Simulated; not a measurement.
## Moving the knobs of a GW run on SiO2 (P6_422)

Aim: change settings of a G0W0 run on SiO2 (P6_422) and see what moves.

Program: an electronic-structure code. Level of theory: G0W0 on LDA, plane waves, norm-conserving pseudopotentials. Results are calculated unless marked as measured.

## (1) The starting structure

Symmetry: P6_422, No. 181, hexagonal system. Conventional cell: a = 5.061 Å, b = 5.061 Å, c = 5.541 Å, α = 90.00°, β = 90.00°, γ = 120.00°. Nearest to Si lie 4 O at 1.61 Å. Nearest to O lie 2 Si at 1.61 Å. Farther neighbours and most contacts between anions are not listed.

The cell and positions are those that the Materials Project relaxed with its own functionals (PBE, PBE+U or r2SCAN), kept fixed.

## (2) The base run: 6×6×2 mesh, 279 empty bands, screening to 100 eV, norm-conserving files

Now the one-shot GW correction: screening in the RPA, then the self-energy of the levels asked for. This step takes norm-conserving files.

input.yaml reads:

```yaml
crystal:
  lattice:
    - [5.0605222284, 0.0, 0.0]
    - [-2.5302611142, 4.3825408062, 0.0]
    - [0.0, 0.0, 5.54135331]
  atoms:
    - { symbol: Si, position: [0.0, 0.5, 0.33333333] }
    - { symbol: Si, position: [0.5, 0.5, 0.66666667] }
    - { symbol: Si, position: [0.5, 0.0, 0.0] }
    - { symbol: O, position: [0.58278926, 0.79139463, 0.83333333] }
    - { symbol: O, position: [0.79139463, 0.58278926, 0.5] }
    - { symbol: O, position: [0.79139463, 0.20860537, 0.16666667] }
    - { symbol: O, position: [0.41721074, 0.20860537, 0.83333333] }
    - { symbol: O, position: [0.20860537, 0.41721074, 0.5] }
    - { symbol: O, position: [0.20860537, 0.79139463, 0.16666667] }
kpoints:
  mp_grid: { grid: [6, 6, 2] }
hamiltonian:
  xc: lda
  pseudopotentials: { kind: nc }
scf:
  occupations: { method: fixed }
gw:
  n_empty_bands: 279
  ecut_chi: 100
  qp_bands: [v3, c3]
  qp_kpoints: band_edges
  screening: { model: contour_deformation }
```

Launch:

```console
$ dft run input.yaml --threads 2 --pin off --max-ram 92160MiB --backend cuda --events-out ev --progress --plain --runs-dir out --devices 1 --max-vram 13GiB
```

What it wrote:

```text
GPUs: using 1 of 1 available (devices: 1).
Engine: dft, x86_64-unknown-linux-gnu
Pseudopotentials: kind: nc
Pseudopotential: Si, nc, valence charge 4, recommended cutoff 435.38218 eV (normal), Si.nc.paw (PseudoDojo's, or run here from an input of PseudoDojo's: the run reads no file of this project's for it)
Pseudopotential: O, nc, valence charge 6, recommended cutoff 1142.878222 eV (normal), O.nc.paw (PseudoDojo's, or run here from an input of PseudoDojo's: the run reads no file of this project's for it)
Functional definition: SPW92
  exchange = slater_x
  correlation = pw_c
device memory: the entry about to start is reckoned to put 3.2 GiB on a device that reports 54.2 GiB free (of which the cap on the GPU budget leaves the run 13.0 GiB)
GPU FFT provider: cuFFT
GPU libraries: cuBLAS 13.8.2, cuFFT 12.4.0, cuSOLVER 12.3.4
Crystal: 9 atoms, lattice volume = 122.896 Å³
Basis set: ecut = 1142.878222 eV, 10735 PW (Γ)
Bands: 33, of which v1, the nominal top of the filled ones, is band 24 counted from 1 (23 counted from 0)
Symmetry: 12 space group operations
Space group: P6422 (ITA 181), of the structure as read, at distance tolerance 5.0e-5 Å
k-points: 14 of 72
Non-local potential: Si, projectors of the file, l = 0: 2, l = 1: 2, l = 2: 2
Non-local potential: O, projectors of the file, l = 0: 2, l = 1: 2, l = 2: 1
Initial density: superposition of atomic densities (chi_scale 0.1, normalization cell, long waves kept (reshape's long-wave potential 0.02 eV rms))
Initial wavefunctions: pseudopotential atomic-orbital guess
GPU buffer pool allocated for 230400 grid points (all kernels)
GPU transforms: local potential and band sums: pruned to the plane-wave sphere, on 60×60×64
Functional: x = slater, c = lda
SCF iter   1: F=—  HF=-3061.970300 eV  |F-HF|=—  |Δ(HF+E_count)|=         —  Δρ=1.30e-1  dr2=1.82e1  ethr=3.10e-3  ⟨swp⟩=4.9  Hψ=2267  notcnv=0  defer=75
preconditioner: auto → Resta (q_TF=auto, 2.333 Å⁻¹)  ε∞=2.7  [insulator: Δε(μ)=7.295 eV  Ē_g=18.003 eV  n_scr=22 (ndim 8)  ℏωp=23.2 eV  f_vac=0.010  ε∞_Penn≈2.7]
SCF iter   2: F=—  HF=-3056.324419 eV  |F-HF|=—  |Δ(HF+E_count)|=    5.65e0  Δρ=4.20e-2  dr2=9.06e-1  ethr=3.10e-3  ⟨swp⟩=4.5  Hψ=1371  notcnv=0  defer=81
SCF iter   3: F=—  HF=-3056.111144 eV  |F-HF|=—  |Δ(HF+E_count)|=   2.13e-1  Δρ=1.98e-2  dr2=2.65e-1  ethr=1.89e-3  ⟨swp⟩=1.8  Hψ=451  notcnv=0  defer=85
SCF iter   4: F=—  HF=-3056.046183 eV  |F-HF|=—  |Δ(HF+E_count)|=   6.50e-2  Δρ=1.77e-3  dr2=2.46e-3  ethr=5.52e-4  ⟨swp⟩=3.1  Hψ=766  notcnv=0  defer=95
SCF iter   5: F=—  HF=-3056.047473 eV  |F-HF|=—  |Δ(HF+E_count)|=   1.29e-3  Δρ=4.96e-4  dr2=2.03e-4  ethr=5.12e-6  ⟨swp⟩=2.7  Hψ=806  notcnv=0  defer=97
[...]
E_band       = -257.562524
  E_kinetic    = 2000.855724
  E_local      = -3200.483085  (includes V_loc(G=0)·N_el)
  E_nonlocal   = -419.389946
  E_hartree    = 1136.631596
  E_xc         = -814.894727
  E_vxc        = -911.809540  (∫ρ·V_xc dr)
  E_ewald      = -1758.766989
  E_smearing   = -0.000000  (= −TS)
  E_closure    = 0.000000  (closes the sum)
  Σ components = -3056.047426   (vs F -3056.047426, Δ=0.00e0)
--- Band table (eV; the first three rows and the last of 14) ---
  k-point 0: bands = [... 20 lower, 0.5058, 1.0266, 1.0266, 1.3064, 7.0022, 10.2264, 10.2264, 10.4835, ... 5 higher]
  k-point 1: bands = [... 20 lower, 0.3284, 1.2156, 1.4989, 1.4989, 8.8064, 8.8064, 9.7345, 11.0713, ... 5 higher]
  k-point 2: bands = [... 20 lower, 0.4449, 1.0700, 1.1037, 1.2261, 7.3822, 10.1728, 10.3337, 10.5582, ... 5 higher]
  k-point 13: bands = [... 20 lower, 0.5833, 0.6192, 0.8279, 0.8279, 10.0079, 10.6680, 10.6680, 10.8611, ... 5 higher]
--- G₀W₀: contour deformation, 5 samples at zero and on the imaginary axis and 1 off it, 72 q-points, 279 empty bands' worth ---
  eigenvalues of the whole cell's RPA ε∞ on this k-mesh (on a slab, of 1 + 4πα/V) = 2.2962, 2.2962, 2.3144; static W/v taken at q = 0 is 0.432079
  bands read: the sum over 303 bands ends inside a degenerate multiplet in 2 slots, whose members it reads at an even weight; the widest, k=0: bands 303 to 304 (counted from 1) at 1/2 each
  gw.qp_kpoints: band_edges: 13 of 14 stored k-points solved, in 1 pass; an edge of the gap read off the rows below is read off those points alone
    valence top: of the k-points left out ik 13 came nearest to being solved in a further pass, in band 23 (counted from 1, as in the quasiparticle table): it holds the edge there only if its correction is more favourable than any solved in that band by at least 0.679 eV; those differ by 0.086 eV
    conduction bottom: of the k-points left out ik 13 came nearest to being solved in a further pass, in band 25 (counted from 1, as in the quasiparticle table): it holds the edge there only if its correction is more favourable than any solved in that band by at least 3.006 eV; those differ by 0.720 eV
    ik  band        ε_KS         Σx   Σc(E_QP)       V_xc       Z   E_QP_lin       E_QP  E_QP is
     0    22      1.0266   -26.0006     4.2042   -20.2370  0.8064    -0.5539    -0.5328  root
     0    23      1.0266   -26.0006     4.2042   -20.2370  0.8064    -0.5539    -0.5328  root
     0    24      1.3064   -26.7250     4.2525   -20.9762  0.8061    -0.2086    -0.1898  root
     0    25      7.0022    -6.7818    -3.2833   -11.5336  0.8709     8.4820     8.4707  root
     0    26     10.2264    -6.9399    -3.6867   -12.5618  0.8563    12.1864    12.1616  root
     0    27     10.2264    -6.9399    -3.6867   -12.5618  0.8563    12.1864    12.1616  root
     1    22      1.2156   -26.8006     4.3058   -20.9624  0.8050    -0.3369    -0.3168  root
     1    23      1.4989   -26.9149     4.2732   -21.1547  0.8059    -0.0065     0.0119  root
[...]
12    24      1.4398   -26.8871     4.2781   -21.1171  0.8060    -0.0707    -0.0521  root
    12    25      9.7611    -7.2718    -3.4798   -12.5477  0.8574    11.5784    11.5573  root
    12    26      9.7611    -7.2718    -3.4798   -12.5477  0.8574    11.5784    11.5573  root
    12    27     10.3405    -8.1101    -3.5442   -13.5847  0.8517    12.2964    12.2708  root
[key lines of the parts left out:]
SCF converged after 8 iterations
Free energy (F): -3056.047426 eV
Fermi energy:    1.500326 eV
```

Elapsed: 44 s, on 1 × NVIDIA H100 80GB HBM3 (shared by 6 runs) with 2 threads of AMD EPYC 7R13 (Zen 3), shared host; peak memory 2.1 GiB; 60 s of CPU time.

Reading the cycles: dr2 is the Hartree energy of the density residual (eV), the measure of convergence; HF is the Harris–Foulkes estimate of the energy, which meets the free energy F at convergence.

This step gave:

| Quantity | Value |
| --- | --- |
| bands summed | 303 |
| RPA ε∞ on this mesh (eigenvalues) | 2.296, 2.296, 2.314 |
| plane waves in the screening matrix | 279 |
| q-points in the mesh | 72 |
| G0W0 gap on the mesh | 8.451 eV |
| k of the valence top | 0, -0.5, 0 |
| k of the conduction bottom | 0, 0, 0 |
| starting gap on the mesh | 5.502 eV |
| Z at the valence top | 0.8059 |
| Z at the conduction bottom | 0.8709 |
| least direct G0W0 gap on the computed points | 8.660 eV |

The gap on the mesh goes from 5.50 eV to 8.45 eV, a correction of +2.95 eV. Between the two edge states, bare exchange in place of the xc potential would open the gap by 10.51 eV, and correlation takes back 7.56 eV.

## (3) Variant: static remainder

input.yaml, as its differences from that of step 2:

```diff
@@ -23,3 +23,3 @@
 gw:
-  n_empty_bands: 279
+  n_empty_bands: 129
   ecut_chi: 100
@@ -28 +28,2 @@
   screening: { model: contour_deformation }
+  static_remainder: true
```

What it wrote:

```text
Warning: gw takes pair_densities: pseudo, which can misplace gaps by tens of per cent, since gw.static_remainder lacks the terms of the atoms
GPUs: using 1 of 1 available (devices: 1).
[...]
GPU FFT provider: cuFFT
GPU libraries: cuBLAS 13.8.2, cuFFT 12.4.0, cuSOLVER 12.3.4
Crystal: 9 atoms, lattice volume = 122.896 Å³
Basis set: ecut = 1142.878222 eV, 10735 PW (Γ)
Bands: 33, of which v1, the nominal top of the filled ones, is band 24 counted from 1 (23 counted from 0)
[... 1 set-up line as in the run before ...]
[...]
k-points: 14 of 72
[...]
GPU buffer pool allocated for 230400 grid points (all kernels)
[...]
SCF iter   1: F=—  HF=-3061.970300 eV  |F-HF|=—  |Δ(HF+E_count)|=         —  Δρ=1.30e-1  dr2=1.82e1  ethr=3.10e-3  ⟨swp⟩=4.9  Hψ=2267  notcnv=0  defer=75
[...]
SCF iter   8: F=-3056.047426 eV  HF=-3056.047426 eV  |F-HF|=3.33e-9  |Δ(HF+E_count)|=   1.79e-7  Δρ=2.33e-6  dr2=8.65e-9  ethr=2.08e-10  ⟨swp⟩=13.9  Hψ=2409  notcnv=0
SCF 1 converged in 8 iterations: F = -3056.047426 eV  dr2 = 8.65e-9
[...]
NSCF: frozen V_eff on 14 k-points
[...]
G₀W₀ screening: q 1/14
[... further progress lines ...]
SCF converged after 8 iterations
Free energy (F): -3056.047426 eV
[...]
Internal energy: -3056.047426 eV  (E = F + TS)
E sigma→0 (E₀):  -3056.047426 eV
Fermi energy:    1.500326 eV
[...]
--- Band table (eV; the first three rows and the last of 14) ---
  k-point 0: bands = [... 20 lower, 0.5058, 1.0266, 1.0266, 1.3064, 7.0022, 10.2264, 10.2264, 10.4835, ... 5 higher]
  k-point 1: bands = [... 20 lower, 0.3284, 1.2156, 1.4989, 1.4989, 8.8064, 8.8064, 9.7345, 11.0713, ... 5 higher]
  k-point 2: bands = [... 20 lower, 0.4449, 1.0700, 1.1037, 1.2261, 7.3822, 10.1728, 10.3337, 10.5582, ... 5 higher]
  k-point 13: bands = [... 20 lower, 0.5833, 0.6192, 0.8279, 0.8279, 10.0079, 10.6680, 10.6680, 10.8611, ... 5 higher]
[...]
static-remainder magnitude (band-truncation diagnostic): 0.9223 eV
[...]
0    22      1.0266   -25.1193     4.0305   -19.0779  0.8083    -1.0209    -0.9843  root
     0    23      1.0266   -25.1193     4.0305   -19.0779  0.8083    -1.0209    -0.9843  root
     0    24      1.3064   -25.8073     4.0619   -19.7680  0.8081    -0.7052    -0.6708  root
     0    25      7.0022    -5.7424    -3.3636   -10.3233  0.8704     8.2272     8.2195  root
     0    26     10.2264    -5.8693    -3.7758   -11.2057  0.8567    11.8028    11.7870  root
     0    27     10.2264    -5.8693    -3.7758   -11.2057  0.8567    11.8028    11.7870  root
     1    22      1.2156   -25.8022     4.1258   -19.6619  0.8068    -0.8352    -0.7989  root
     1    23      1.4989   -25.9745     4.0779   -19.9254  0.8080    -0.5061    -0.4723  root
[...]
12    24      1.4398   -25.9490     4.0846   -19.8870  0.8080    -0.5717    -0.5375  root
    12    25      9.7611    -6.3644    -3.5951   -11.4448  0.8578    11.2607    11.2465  root
    12    26      9.7611    -6.3644    -3.5951   -11.4448  0.8578    11.2607    11.2465  root
    12    27     10.3405    -6.8716    -3.6628   -12.0705  0.8521    11.8923    11.8766  root
```

Wall time 33 s (1 × NVIDIA H100 80GB HBM3 (shared by 6 runs) with 2 threads); peak memory 1.6 GiB.

Against the base:

```
         setting  base  variant
     empty bands   279      129
static remainder     -     true
```

```
                                    quantity  variant   base
                    starting gap on the mesh    5.502  5.502
                        G0W0 gap on the mesh    8.687  8.451
least direct G0W0 gap on the computed points    8.890  8.660
                        Z at the valence top    0.808  0.806
                  Z at the conduction bottom    0.870  0.871
```

## (4) What came out

* base: 8.45 eV, 44 s
* static remainder: 8.69 eV, 33 s

Static remainder: the gap moves by +0.24 eV; such settings are too crude to quote. The variant differs from the base in empty bands and static remainder together, so the change can't be laid to one of them. This option needs pseudo pair densities, which the log warns can misplace gaps. All runs here use a coarse mesh and modest cutoffs; they test settings and are not final values. The 6×6×2 mesh is coarse for this cell (its supercell is 11 Å along the shortest edge). The RPA ε∞ on it, from the LDA start, is 2.30 and 2.31; such meshes misread the long-range screening, most where the gap is narrow.

[Paths, hosts, dates, memory and timing lines, banners, echoed tables and standing remarks are left out of the program output.]

[Logs are printed without paths, hosts, clocks, repeated set-up lines and the standing remarks that a program may print on its own settings, such as how far it seeks lower states.]

[Runs of the session that timed out or met a known fault of the program may be left out.]

[Cells called generated may have been cut or substituted from an entry of the Crystallography Open Database or the Materials Project.]

[Hosts, paths, dates, database ids (printed as entryN), source tags and the programs' standing remarks are cut or masked in the printed files.]
